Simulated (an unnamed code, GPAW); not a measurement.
# A 6-layer slab of Cd(0001): converging a work function, part 2 of 2

Aim: the settings at which the work function of a 6-layer slab of Cd(0001) stops moving.

GPAW 26.7.0 and the unnamed code; unnamed-code plane waves; slab in vacuum with a dipole correction, relaxation (the session's first sound run).

So far, upper work function (eV): step 2 (relaxation, PBE) 3.82; step 3 (plane waves, PBE) 3.84; step 6 (cutoff 700: ecut = 700, PBE, GPAW) 3.84; step 9 (K mesh 18×18: kpts = [18, 18], PBE, GPAW) 3.85.

## (10) Scheme Fermi-Dirac, smearing 0.3

Smearing changes the occupations near the Fermi level, and with them the level itself. Smearing helps the SCF of a metal converge, but it blurs occupations at band edges near the Fermi level.

run.py

```python
import json
import numpy as np
from ase import Atoms
from gpaw import GPAW, PW

slab = Atoms(
    ['Cd', 'Cd', 'Cd', 'Cd', 'Cd', 'Cd'],
    positions=[
        [2.98000, 1.72050, 9.00000],
        [0.00000, 0.00000, 11.81014],
        [2.98000, 1.72050, 14.62028],
        [-0.00000, 0.00000, 17.58126],
        [2.98000, 1.72050, 20.55027],
        [-0.00000, 0.00000, 23.47290]],
    cell=[[2.98, 0.0, 0.0], [1.49, 2.58076, 0.0], [0.0, 0.0, 32.0507]],
    pbc=[True, True, False])

slab.calc = GPAW(mode=PW(400), xc='PBE', kpts={'size': (12, 12, 1), 'gamma': True},
                 occupations={'name': 'fermi-dirac', 'width': 0.3}, nbands='140%',
                 convergence={'density': 1e-05}, maxiter=200,
                 poissonsolver={'dipolelayer': 'xy'},
                 symmetry={'tolerance': 1e-3}, txt='slab.txt')
result = {}
energy = slab.get_potential_energy()
fermi = slab.calc.get_fermi_level()
v = slab.calc.get_electrostatic_potential().mean((0, 1)) - fermi
n = slab.calc.get_pseudo_density().mean((0, 1))
L = slab.cell[2, 2]
z = np.arange(len(v)) * L / len(v)
low, high = slab.positions[:, 2].min(), slab.positions[:, 2].max()
below, above = np.interp([low - 6.8, high + 6.8], z, v)
slopes = [np.interp(x, z, np.gradient(v, z)) for x in (low - 6.8, high + 6.8)]
eps = np.array([[slab.calc.get_eigenvalues(k, s) for k in range(len(slab.calc.get_ibz_k_points()))]
                for s in range(slab.calc.get_number_of_spins())]) - fermi
top, bottom = eps[eps < 0].max(), eps[eps > 0].min()
dipole = slab.get_dipole_moment()[2]
print(f'energy {energy:.4f} eV, Fermi level {fermi:.4f} eV, dipole {dipole:.5f} e A')
print(f'potential 6.8 A off the faces, from the Fermi level: lower {below:.4f} eV, upper {above:.4f} eV')
print(f'slope of the potential there: lower {slopes[0]:.5f}, upper {slopes[1]:.5f} eV/A')
print(f'nearest levels on the mesh: {top:.4f} and {bottom:.4f} eV')
print('magnetic moment', round(slab.get_magnetic_moment(), 3))
result.update(energy=energy, fermi=fermi, dipole=dipole, below=below, above=above, slopes=slopes, edges=[top, bottom],
              z=z.tolist(), v=v.tolist(), n=n.tolist(), positions=slab.positions.tolist(),
              forces=slab.get_forces(apply_constraint=False).tolist(), moments=slab.get_magnetic_moments().tolist())
json.dump(result, open('result.json', 'w'))
```

The run is started by

```console
OMP_NUM_THREADS=1 OPENBLAS_NUM_THREADS=1 python run.py
```

Numbers from this step:

| Quantity | Value |
| --- | --- |
| dipole along the normal | 1.03e-4 e·Å |
| levels nearest the Fermi level on the mesh | -0.01467, 0.09565 eV from the Fermi level |
| upper work function | 3.877 eV |
| lower work function | 3.903 eV |

The upper face's work function is 3.877 eV, against 3.838 eV in the first plane-wave PBE run at this geometry.

## (11) All levels side by side

Results by setting:

| no. | run | upper work function (eV) | lower work function (eV) |
| --- | --- | --- | --- |
| 1 | pw | 3.838 | 3.835 |
| 2 | cutoff 700 | 3.836 | 3.831 |
| 3 | k mesh 18×18 | 3.846 | 3.871 |
| 4 | scheme Fermi-Dirac, smearing 0.3 | 3.877 | 3.903 |

## (12) Without the dipole layer

The dipole layer is taken out and the cell repeats along the normal.

Edit run.py of step 10 so:

```diff
@@ -15,8 +15,7 @@
     cell=[[2.98, 0.0, 0.0], [1.49, 2.58076, 0.0], [0.0, 0.0, 32.0507]],
-    pbc=[True, True, False])
+    pbc=[True, True, True])
 
 slab.calc = GPAW(mode=PW(400), xc='PBE', kpts={'size': (12, 12, 1), 'gamma': True},
-                 occupations={'name': 'fermi-dirac', 'width': 0.3}, nbands='140%',
+                 occupations={'name': 'fermi-dirac', 'width': 0.1}, nbands='140%',
                  convergence={'density': 1e-05}, maxiter=200,
-                 poissonsolver={'dipolelayer': 'xy'},
                  symmetry={'tolerance': 1e-3}, txt='slab.txt')
```

The run finished with changed settings (dipole = false and pbc_z = true); it serves as a test.

The two runs compared:

```
                quantity  this run  sound run  difference
upper work function (eV)    3.8368     3.8381    -0.00130
lower work function (eV)    3.8356     3.8345     0.00110
```

## (13) Side by side

Results are gathered.

This step: comparison of work functions, dipole (GPAW 26.7.0).

Ladder, by row:

```csv
step,code,"work function, upper (eV)","work function, lower (eV)",dipole (e Å)
pw,GPAW,3.838,3.835,-0.00116
ecut200,GPAW,3.847,3.884,-0.004001
ecut300,GPAW,3.842,3.84,-0.001102
ecut700,GPAW,3.836,3.831,-0.001076
k4,GPAW,4.081,4.065,-0.001673
k7,GPAW,3.957,4.003,9.25e-4
k18,GPAW,3.846,3.871,1.85e-5
smear,GPAW,3.877,3.903,1.03e-4
nodip,GPAW,3.837,3.836,-0.001239
```

## (14) Outcome

```
work function, both faces : 3.84 eV
dipole along the normal   : -0.0012 e Å, near the numerical noise
```

In words: With plane waves and PBE the work function is 3.84 eV on the upper face and 3.83 eV on the lower. The measured value for polycrystalline Cd, which weights the faces of low work function, is 4.08 eV (as compiled in "Anisotropic work function of elemental crystals", 2019, arxiv:1902.07811); the relaxed upper face lies 0.24 eV under it with PBE. Measured work functions scatter by a tenth of an eV or more between methods. The other smearing (Fermi-Dirac of 0.3 eV in place of Fermi-Dirac of 0.1) moves the two faces by 0.039 and 0.068 eV on the same mesh; a mesh is converged only for its smearing. Over the sound runs of the table the upper face's work function spans 3.836 (ecut700) to 3.877 eV (smear). The densest mesh tried gives 3.846 and 3.871 eV on the two faces, so the base mesh isn't converged. The small printed dipole stands for a step of 27 meV from the lower to the upper face, and the probes find 3.5 meV; values this small are near the numerical noise of both. The in-plane lattice was kept as typed, which isn't the functional's own and leaves some strain; spin-orbit coupling and temperature are left out.

[Logs are printed without paths, hosts, clocks, repeated set-up lines and the standing remarks that a program may print on its own settings, such as how far it seeks lower states.]

[Hosts, paths, dates, database ids (printed as entryN), source tags and the programs' standing remarks are cut or masked in the printed files.]
